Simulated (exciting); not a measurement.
Two BSE runs for the Sr L₃ edge of Sr2SnO4, space group I4/mmm. Run A: exciting, all-electron LAPW+lo, LDA, exchange and screened direct term (singlet BSE), 3×3×3 shifted k points, 45 conduction bands, |G+q| up to 3 bohr⁻¹ (2 in the exchange term), full RPA screening with nempty = 75, Lorentzian half width 0.69 eV. Run B differs in one setting: k mesh, kernel cutoff, basis, band set, screening or width.

Energy from the Kohn–Sham onset, core level to the lowest empty state found on the meshes used; one zero for both, scaled to A's maximum:

| E (eV) | A | B |
| --- | --- | --- |
| -7.5 | 0.01 | 0.04 |
| -7.0 | 0.02 | 0.05 |
| -6.5 | 0.02 | 0.05 |
| -6.0 | 0.02 | 0.06 |
| -5.5 | 0.03 | 0.07 |
| -5.0 | 0.03 | 0.08 |
| -4.5 | 0.04 | 0.10 |
| -4.0 | 0.05 | 0.12 |
| -3.5 | 0.07 | 0.15 |
| -3.0 | 0.11 | 0.19 |
| -2.5 | 0.17 | 0.24 |
| -2.0 | 0.29 | 0.30 |
| -1.5 | 0.56 | 0.36 |
| -1.0 | 0.93 | 0.41 |
| -0.5 | 0.95 | 0.42 |
| 0.0 | 0.66 | 0.40 |
| 0.5 | 0.41 | 0.36 |
| 1.0 | 0.31 | 0.32 |
| 1.5 | 0.28 | 0.28 |
| 2.0 | 0.25 | 0.25 |
| 2.5 | 0.19 | 0.22 |
| 3.0 | 0.16 | 0.19 |
| 3.5 | 0.14 | 0.17 |
| 4.0 | 0.13 | 0.15 |
| 4.5 | 0.12 | 0.14 |
| 5.0 | 0.10 | 0.13 |
| 5.5 | 0.09 | 0.11 |
| 6.0 | 0.08 | 0.11 |
| 6.5 | 0.07 | 0.10 |
| 7.0 | 0.07 | 0.09 |
| 7.5 | 0.07 | 0.09 |
| 8.0 | 0.07 | 0.09 |
| 8.5 | 0.08 | 0.09 |
| 9.0 | 0.08 | 0.09 |
| 9.5 | 0.08 | 0.09 |
| 10.0 | 0.08 | 0.09 |
| 10.5 | 0.08 | 0.09 |
| 11.0 | 0.08 | 0.09 |
| 11.5 | 0.08 | 0.09 |
| 12.0 | 0.08 | 0.09 |
| 12.5 | 0.09 | 0.09 |
| 13.0 | 0.09 | 0.09 |
| 13.5 | 0.09 | 0.09 |
| 14.0 | 0.09 | 0.09 |
| 14.5 | 0.09 | 0.09 |
| 15.0 | 0.09 | 0.09 |
| 15.5 | 0.09 | 0.09 |
| 16.0 | 0.09 | 0.09 |
| 16.5 | 0.09 | 0.09 |
| 17.0 | 0.10 | 0.09 |
| 17.5 | 0.11 | 0.09 |
| 18.0 | 0.11 | 0.09 |
| 18.5 | 0.10 | 0.09 |
| 19.0 | 0.09 | 0.08 |
| 19.5 | 0.08 | 0.08 |
| 20.0 | 0.08 | 0.08 |
| 20.5 | 0.08 | 0.07 |
| 21.0 | 0.08 | 0.07 |

The database entry behind the starting cell differs from later determinations by our own check (about 0.5 % short), so it need not match the best structure at ambient conditions.

Question: Which is the likeliest?

The half width (eV) from 0.69 to 2.07. The spectrum differs from run A by 45 % r.m.s. The highest maximum lies at -0.6 eV (0.42), against -0.8 eV (1.00). Only the width of each line changes; the area stays. A table step wider than the lines misses their tops. Other settings could leave a like mark; this is the change that was made.

Measured cost of this study's runs, whether or not they are used above (exciting, LDA, LAPW, Sr2SnO4, 7 atoms), on shared hosts:

| run | k-mesh | empty bands | hardware | runs | wall time |
| --- | --- | --- | --- | --- | --- |
| SCF | 3×3×5 | – | 2 MPI ranks of Arm Neoverse V1 | 2 | 5.6 to 6.2 min each |
| core-level BSE | 3×3×3 | 45 | 2 MPI ranks of Arm Neoverse V1 | 1 | 46 min |
| core-level BSE, from stored matrix elements | 3×3×3 | 45 | 2 threads of Arm Neoverse V1 | 1 | 2.2 min |

Each time is that of one step. Some steps read the files of earlier runs, which need not all be listed here.

[Hosts, paths, dates, database ids (printed as entryN), source tags and the programs' standing remarks are cut or masked in the printed files.]
